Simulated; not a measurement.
# H_O (0) in a 64-atom cell of SiBi2O5 (Cmc2_1), part 2 of 2

How does the lattice of SiBi2O5 (Cmc2_1) respond to H_O at charge 0, and which states lie at the filling edge? The model is a cell of 64 host atoms with 1 O taken out and 1 H put in.

Plane-wave PAW DFT, PBEsol; relaxation and single points of a defect supercell.

So far: The starting structure; Relaxing the atoms, PBEsol.

**3. Levels and charges at this geometry**

Level of this step: plane-wave PAW DFT, PBEsol; single point of a neutral defect supercell on the structure relaxed with PBEsol.

This run also reports how far each state near the gap is spread, and the spin density at the nuclei.

The input, q0_M1.point/input.yaml:

```yaml
crystal:
  checkpoint: "../q0_M1.relax.run"
  host: checkpoint
basis:
  ecutwfc: 420
  xc_grid: 2
hamiltonian:
  xc: pbesol
kpoints:
  mp_grid: { grid: [1, 1, 1], shift: [0.25, 0.25, 0.25] }
magnetization:
  spin_polarized: true
  initial_magnetization: 1
  spin_locking: { lock_magnetization: hard }
scf:
  occupations: { method: fixed }
  max_iter: 100
output:
  forces: true
  eigenvalues: true
  charged_corrections:
    epsilon: [4.57, 5.22, 5.26]
    static_epsilon: [17.71, 36.94, 38.67]
    defect_position: [0.492498, 0.619727, 0.500303]
  eigenstates: { localisation: true }
  populations: true
  efg: {}
  band_densities: [{ bands: [v1, v1] }, { bands: [c1, c1] }]
  write_density: true
  write_potential: true
  volumetric_format: npy
  elf: true
checkpoint:
  read: "../q0_M1.relax.run"
  write: "../q0_M1.point.run"
  compress: false
  write_wavefunctions: false
  write_every: 100000
```

Command:

```sh
$ dft run input.yaml --threads 4 --pin off --max-ram 6594MiB --backend cpu --events-out ev --progress --plain --runs-dir out
```

Numbers of over 12 decimals in the logs are rounded to 6 here.

The log of the run:

```text
[...]
crystal.checkpoint: the structure is that of <dir>, a `relax` run, at its step 12: its result, under pbesol at a charge of 0 e; 64 atoms read, 0 with a starting moment; crystal.structure_sha256 for this input is
Bi: output.efg is read without spin–orbit coupling, which moves field gradients at and beside such atoms by some per cent and up to a factor of two; PAW files take it under magnetization.noncollinear and magnetization.spin_orbit
[...]
Crystal: 64 atoms, lattice volume = 885.907 Å³
Basis set: ecut = 420 eV, 17341 PW (Γ), exchange–correlation on 144×150×108 points (8 copies of the dense FFT grid, shifted against one another)
Bands: 318, of which v1, the nominal top of the filled ones, is band 254 counted from 1 (253 counted from 0)
Symmetry: 1 space group operations
[...]
k-points: 1
[...]
Stability of the state it starts from, as read at its close in the collinear treatment: not read negative (Ritz values of 1 − χ₀K, real part plus size of imaginary part, from 1.1 to 1.4, by its mixing steps under no symmetry); [...]
Starting moments: Σ|m| = 1 μB on 64 of 64 sites; this step starts from the density that it was given
[...]
SCF iter   1: F=—  HF=-222749.892592 eV  |F-HF|=—  |Δ(HF+E_count)|=         —  Δρ=1.73e-6 (↑1.73e-6 ↓1.73e-6)  dr2=8.80e-8  dr2_m=3.93e-10  M=1.000 μB ∫|m|=1.066 μB  β_m=0.30  ethr=5.49e-11  ⟨swp⟩=3.5  Hψ=1553  notcnv=0
[...]
SCF iter   2: F=-222749.892592 eV  HF=-222749.892592 eV  |F-HF|=1.59e-8  |Δ(HF+E_count)|=  5.82e-10  Δρ=9.40e-7 (↑9.40e-7 ↓9.29e-7)  dr2=2.44e-8  dr2_m=2.21e-10  M=1.000 μB ∫|m|=1.066 μB  ethr=1.74e-11  ⟨swp⟩=7.0  Hψ=3258  notcnv=0
SCF 1 converged in 2 iterations: F = -222749.892592 eV  dr2 = 2.44e-8
[...]
SCF converged after 2 iterations
[...]
Magnetization: 1.0000 μB (254.0000 up, 253.0000 down)
Absolute magnetization: 1.0680 μB (∫|ρ↑−ρ↓|, with the PAW one-centre terms)
[...]
Per-site moments (μB) at R_I (Å): [(8.443602830115416e-5, 0.666347), (0.000521518, 0.665417), (0.00636911, 0.905051), [... 61 left out ...]
Free energy (F): -222749.892592 eV
[...]
Internal energy: -222749.892592 eV  (E = F + TS)
E sigma→0 (E₀):  -222749.892592 eV
Fermi energy:    11.438629 (↑ 11.438629, ↓ 8.213681) eV
[...]
--- Forces (eV/Å), atoms counted from 1 ---
  atom   1  Si     0.00086600    -0.00226486     0.00057736
  atom   2  Si    -0.01096872     0.00703464     0.00358978
  [... 7 atoms left out ...]
  atom  10  O     -0.00555910    -0.00610815    -0.00685125
  [... 8 atoms left out ...]
  atom  19  Bi     0.00074003     0.00771054    -0.00187870
  [... 2 atoms left out ...]
  atom  22  Bi    -0.00096004    -0.00157942    -0.00232659
  atom  23  H     -0.00062786     0.00018647     0.00140413
  [... 1 atom left out ...]
  atom  25  O     -0.00188727     0.00115729    -0.00225991
  atom  26  O      0.00433198    -0.00274398    -0.00223195
  [... 9 atoms left out ...]
  atom  36  Bi     0.00603382     0.00416984     0.00333793
  [... 16 atoms left out ...]
  atom  53  Bi    -0.00311420     0.00163730     0.00107915
  [... 3 atoms left out ...]
  atom  57  O      0.00062789    -0.00188538     0.00247145
  [... 5 atoms left out ...]
  atom  63  O     -0.00444121     0.00229219     0.00040339
  [... 1 atom left out ...]
  max |Σ_I F_I| component: 3.33e-5 eV/Å
--- PAW observables at the nuclei: V_zz in 10²¹ V/m², potentials from the cell's mean, atoms counted from 1 ---
  [... 18 lines on atoms farther from the defect left out ...]
  atom  10  O  V_zz =    -3.198285   η = 0.9595   by run symmetry: allowed
            electrostatic potential = -626.013224 V   contact ρ = 2146.062339 e/Å³   contact ρ_s (e/Å³): all electrons +0.510532, valence +0.523045
  [... 16 lines on atoms farther from the defect left out ...]
  atom  19  Bi V_zz =   -36.952976   η = 0.4583   by run symmetry: allowed
[...]
atom  22  Bi V_zz =   -65.869134   η = 0.1468   by run symmetry: allowed
[...]
atom  23  H  V_zz =    +0.305040   η = 0.4729   by run symmetry: allowed
[...]
atom  25  O  V_zz =    -3.012341   η = 0.9784   by run symmetry: allowed
[...]
atom  26  O  V_zz =    +2.981824   η = 0.9142   by run symmetry: allowed
[...]
atom  36  Bi V_zz =   -38.782460   η = 0.0281   by run symmetry: allowed
[...]
atom  53  Bi V_zz =   -36.452705   η = 0.3495   by run symmetry: allowed
[...]
atom  57  O  V_zz =    +4.285164   η = 0.7352   by run symmetry: allowed
[...]
atom  63  O  V_zz =    +4.702272   η = 0.6667   by run symmetry: allowed
[...]
--- Band table (eV) ---
[...]
--- Löwdin populations: 64 sites ---
  site symbol       q [e]    m [muB]
     0     Si      2.4142     0.0015
     1     Si      2.4095     0.0040
  [... 7 atoms left out ...]
     9      O      6.7719     0.0206
  [... 8 atoms left out ...]
    18     Bi     13.6937     0.1629
  [... 2 atoms left out ...]
    21     Bi     13.7743     0.1478
    22      H      1.2050    -0.0018
  [... 1 atom left out ...]
    24      O      6.7699    -0.0022
    25      O      6.7724     0.0129
  [... 9 atoms left out ...]
    35     Bi     13.6326     0.0475
  [... 16 atoms left out ...]
    52     Bi     13.6052     0.0463
  [... 3 atoms left out ...]
    56      O      6.7769     0.0026
  [... 5 atoms left out ...]
    62      O      6.8368    -0.0001
  [... 1 atom left out ...]
  spilling = 0.007050 (of n_electrons = 507.000000)
--- Band densities, each state counted as filled ---
  window                                       electrons  max residual (eV)  cut levels
  bands: [v1, v1]                    1.000000 + 1.000000             2.7e-5           0
  bands: [c1, c1]                    1.000000 + 1.000000             5.4e-5           0
```

Wall time 18 s (4 threads of Intel Xeon 6975P-C (Granite Rapids), shared host); peak memory 2.8 GiB; 66 s of CPU time.

From eigenstates.tsv, first k-point; energies on the run's zero. The participation number counts the atoms that a state is spread over, of 64; bands count from 0.

| spin | band | energy (eV) | occupation | participation | largest share on | share |
| --- | --- | --- | --- | --- | --- | --- |
| down | 247 | 7.990 | 1.00 | 36.2 | O25 | 0.05 |
| down | 248 | 8.036 | 1.00 | 39.4 | O15 | 0.06 |
| down | 249 | 8.084 | 1.00 | 36.7 | H23 | 0.06 |
| down | 250 | 8.127 | 1.00 | 34.4 | O42 | 0.06 |
| down | 251 | 8.155 | 1.00 | 35.9 | O9 | 0.06 |
| down | 252 | 8.214 | 1.00 | 42.8 | O7 | 0.04 |
| down | 253 | 11.543 | 0.00 | 44.2 | Bi19 | 0.06 |
| down | 254 | 11.771 | 0.00 | 19.3 | Bi22 | 0.14 |
| down | 255 | 11.998 | 0.00 | 23.9 | Bi19 | 0.11 |
| down | 256 | 12.286 | 0.00 | 33.3 | Bi53 | 0.07 |
| down | 257 | 12.489 | 0.00 | 44.6 | Bi37 | 0.04 |
| up | 248 | 8.025 | 1.00 | 39.4 | O15 | 0.06 |
| up | 249 | 8.066 | 1.00 | 38.3 | O63 | 0.05 |
| up | 250 | 8.115 | 1.00 | 33.9 | O42 | 0.06 |
| up | 251 | 8.145 | 1.00 | 35.6 | O9 | 0.06 |
| up | 252 | 8.202 | 1.00 | 42.3 | O39 | 0.04 |
| up | 253 | 11.439 | 1.00 | 33.0 | Bi19 | 0.09 |
| up | 254 | 11.672 | 0.00 | 23.4 | Bi22 | 0.12 |
| up | 255 | 11.928 | 0.00 | 22.4 | Bi36 | 0.12 |
| up | 256 | 12.221 | 0.00 | 31.5 | Bi53 | 0.08 |
| up | 257 | 12.455 | 0.00 | 44.2 | Bi21 | 0.04 |
| up | 258 | 12.492 | 0.00 | 44.0 | Bi35 | 0.05 |

Under PBEsol at one point at (¼, ¼, ¼), the highest filled state is spin up, spread over 33 of 64 atoms, and the lowest empty one, 0.10 eV above it, is spin down, spread over 44 of 64 atoms.

Löwdin populations of the atoms near the centre, and their excess over far atoms of the same element, which can also hold differences between inequivalent host sites (the log counts sites from 0):

| atom | distance from the centre (Å) | electrons | excess |
| --- | --- | --- | --- |
| H23 | 0.19 | 1.205 | - |
| Bi22 | 2.20 | 13.774 | 0.189 |
| Bi36 | 2.31 | 13.633 | 0.047 |
| Bi19 | 2.40 | 13.694 | 0.108 |
| O57 | 2.57 | 6.777 | -0.025 |
| Bi53 | 2.61 | 13.605 | 0.020 |
| O25 | 2.64 | 6.770 | -0.032 |
| O10 | 2.72 | 6.772 | -0.030 |

The atoms' spheres hold 0.25 of the 1 μB, none over 0.03 μB.

Contact couplings A = (2/3) μ0 ge μB gN μN ρs / (2S h), for each element's most abundant magnetic isotope:

| atom | isotope | distance from the centre (Å) | contact spin density (e/Å³) | A (MHz) |
| --- | --- | --- | --- | --- |
| Bi54 | 209Bi | 4.47 | 3.29 | 356.6 |
| Bi20 | 209Bi | 5.95 | 3.26 | 352.7 |
| Bi5 | 209Bi | 5.70 | 3.19 | 345.4 |
| Bi35 | 209Bi | 5.93 | 2.77 | 299.9 |
| Bi51 | 209Bi | 4.55 | 2.64 | 285.6 |
| Bi38 | 209Bi | 6.02 | 2.42 | 262.0 |
| Bi21 | 209Bi | 4.37 | 2.41 | 261.5 |
| Bi3 | 209Bi | 4.39 | 2.18 | 236.1 |
| Bi52 | 209Bi | 4.72 | 2.14 | 232.3 |
| Bi22 | 209Bi | 2.20 | 2.00 | 216.9 |

Spin density in the ac plane at fractional y = 0.621, through the centre, with atoms of Si and H and O within 0.45 Å of it.

Ten even steps from '_' (-0.51 × 1e-2 e/Å³) to '@' (2.15 × 1e-2 e/Å³), each cell a mean:
```
::::........::::::::------::::................::::::::::::::
::..........::::::--====--::::................::::::::::::::
::....::..::::::--==++++--::::::............::::::::----::::
::....::::::::--==++++==--::::....::::::....::::::::----::::
::::..::::::::--======--::::........::::....::::::::::::::::
::::::::::::::----::::....::::::::..................::::::::
::::::::::::::::::....::--====--::::::....................::
::::::::::::::::....::--++**++==--::::::::........::::......
....::::::::::....::--==++++++==----::::::::......::::......
....::::::....__..::::--------------::::..........::::..::::
__..::::::..______..::::::..__..::::::::..__::::........--==
......::......::__..::----::____....::::..::**--..::::::::==
............::::..::--++##**==......::....::--::::::::::::::
............::::..::==##@@@@##--::..............::----::::..
..........::::::::::--++##%%**--::............::::::::::....
..........::::::::::::::--====--::..::......................
....::::..::::------::....::::::..::::::............::::::::
....::::..::::----====--::::::....::::........::::::::--::::
..::----..::::----====----::::............::::::::::----::::
::::::::..::::::----------::::..........::::::::::::----::::
::::......::::::::::----::::::......::::::::::::::::::::::::
::::......::::::::::::::::::::......::::::::::::::::::::::::
```
Columns run along a (10.7 Å), rows up along c (8.1 Å). Atoms in or near the plane, at fractional coordinates: Si at (0.10, 0.00), H at (0.48, 0.48), O at (0.24, 0.50), O at (0.08, 0.18), Si at (0.60, 0.00), O at (0.99, 0.50), O at (0.73, 0.51), O at (0.59, 0.19).

Valence density in the ac plane at fractional y = 0.621, through the centre, with atoms of Si and H and O within 0.45 Å of it. It is the smooth field of the valence electrons, not physical close to the nuclei.

Values in e/Å³, 12 rows by 16 columns, each cell a mean:
```
0.3 0.5 0.3 0.2 0.1 0.0 0.0 0.1 0.3 0.5 0.3 0.2 0.1 0.0 0.0 0.1
0.3 0.8 0.4 0.1 0.1 0.1 0.1 0.1 0.3 0.8 0.4 0.1 0.1 0.1 0.1 0.1
0.2 0.3 0.2 0.1 0.1 0.3 0.4 0.2 0.2 0.3 0.1 0.1 0.1 0.4 0.4 0.2
0.1 0.1 0.0 0.1 0.1 0.4 0.5 0.2 0.1 0.1 0.0 0.1 0.1 0.5 0.6 0.2
0.5 0.1 0.1 0.4 0.5 0.2 0.2 0.1 0.1 0.0 0.1 0.5 0.4 0.2 0.3 0.6
3.7 0.4 0.3 3.2 3.8 0.4 0.2 0.5 0.4 0.1 0.5 3.9 3.0 0.3 0.4 3.7
2.4 0.3 0.3 2.3 2.7 0.4 0.3 0.8 0.5 0.1 0.4 2.7 2.1 0.3 0.4 2.5
0.2 0.1 0.1 0.2 0.3 0.6 0.8 0.4 0.2 0.1 0.1 0.3 0.3 0.6 0.7 0.4
0.4 0.8 0.3 0.1 0.2 1.0 1.4 0.4 0.3 0.9 0.4 0.1 0.2 0.8 1.1 0.3
1.6 5.1 1.3 0.1 0.1 0.3 0.4 0.2 1.3 5.2 1.7 0.1 0.1 0.3 0.3 0.2
0.9 2.7 0.8 0.1 0.0 0.1 0.1 0.1 0.7 2.6 1.0 0.1 0.0 0.1 0.1 0.1
0.3 0.4 0.3 0.1 0.1 0.0 0.0 0.1 0.2 0.4 0.3 0.1 0.1 0.0 0.0 0.1
```
Columns run along a (10.7 Å), rows up along c (8.1 Å). Atoms in or near the plane, at fractional coordinates: Si at (0.10, 0.00), H at (0.48, 0.48), O at (0.24, 0.50), O at (0.08, 0.18), Si at (0.60, 0.00), O at (0.99, 0.50), O at (0.73, 0.51), O at (0.59, 0.19).

ELF in the ac plane at fractional y = 0.621, through the centre, with atoms of Si and H and O within 0.45 Å of it. It is the smooth field of the valence electrons, not physical close to the nuclei.

Ten even steps from '0' (0.13 × 1e-1) to '9' (9.94 × 1e-1), each cell a mean:
```
122211232100000122211232100001
246641121000000246641122000000
257751010012100257751010011100
256651000244310256641000244310
135531001455431135531001455431
012210002455541012210002455431
000000001344442000000001344431
210000221123332100001221133222
652003676311223420015775211246
774016778720268851037778511477
575127746830499982147657711575
675116767731499982137767611476
762014777412379951025776311257
320001343223335410002443123223
001100011234432101100011244321
146641001344431146641001344431
578874001344431478885101344421
775685101334321685686201234312
776675100123211676676200122212
578873100011001578874100000002
356642100000000256652100000001
121111121000000111111121000000
```
Columns run along a (10.7 Å), rows up along c (8.1 Å). Atoms in or near the plane, at fractional coordinates: Si at (0.10, 0.00), H at (0.48, 0.48), O at (0.24, 0.50), O at (0.08, 0.18), Si at (0.60, 0.00), O at (0.99, 0.50), O at (0.73, 0.51), O at (0.59, 0.19).

From the caveats of place-levels on the PBEsol run of this state at one point at (¼, ¼, ¼), each cut to its opening words:

- charge 0 (1 μB): a band-filling correction moves a carrier to the host's band edge, which changes its energy by -0.242 eV
- charge 0 (1 μB): its displacements don't fall off away from the defect: farther atoms stand 0.033 Å off the host's places

**4. Results**

```
charge                                                                 : 0
total moment                                                           : 1.00 μB, locked in the input
energy gained in the first finished relaxation of this state as set up : 3.02 eV, from the randomly displaced start
largest displacement from the ideal sites                              : 0.18 Å
neighbours of H23                                                      : Bi 2.02, Bi 2.32, Bi 2.47, O 2.54, O 2.68, O 2.69, O 2.70, Bi 2.72 Å
move of H23 off its site                                               : 0.18 Å
highest filled state at the first k-point                              : spin up, spread over 33 of 64 atoms
lowest empty state at the first k-point                                : 0.10 eV above it, spin down, spread over 44 of 64 atoms
```

In words: At charge 0 the cell relaxes by 3.02 eV from its start (a figure that depends in part on that start) in its first finished relaxation; after the last one (PBEsol) atoms stand up to 0.18 Å from the ideal sites; at the first k-point the highest filled state is spread over 33 of 64 atoms and the lowest empty one lies 0.10 eV above it. place-levels (PBEsol) holds charge 0 at 1 μB, and puts (+1/0) at 2.78 eV (with band filling) and (0/−1) at 2.83 eV (with band filling) above the valence top, with a gap of 2.71 eV. The energy fell by 3.017 eV from the randomly displaced start; against the sites as typed, H23 ends farthest off, by 0.18 Å, once the mean shift is taken out. Under PBEsol at one point at (¼, ¼, ¼), the place-levels run that reads this state adds a band-filling term of -0.24 eV, which it does where it finds carriers beyond a band edge of the host. Under PBEsol the spin or a carrier reads as spread out; as far as it is, those hyperfine couplings shrink as the cell grows and aren't those of a centre alone. Keep in mind: one k-point off the zone centre stands for the whole zone; the images are only 8.1 Å apart; PBEsol makes the gap too small and tends to spread out bound carriers; spin–orbit coupling, which can matter with heavy atoms, is left out.

[Logs are printed without paths, hosts, clocks, repeated set-up lines and the standing remarks that a program may print on its own settings, such as how far it seeks lower states.]

[Hosts, paths, dates, database ids (printed as entryN), source tags and the programs' standing remarks are cut or masked in the printed files.]

[A defect's name tells the site on which it was built; relaxed atoms can leave that site.]

[For some hosts the program warned that the k-mesh of the response run may be too coarse for force constants and the static dielectric constant; such warnings are not shown here.]
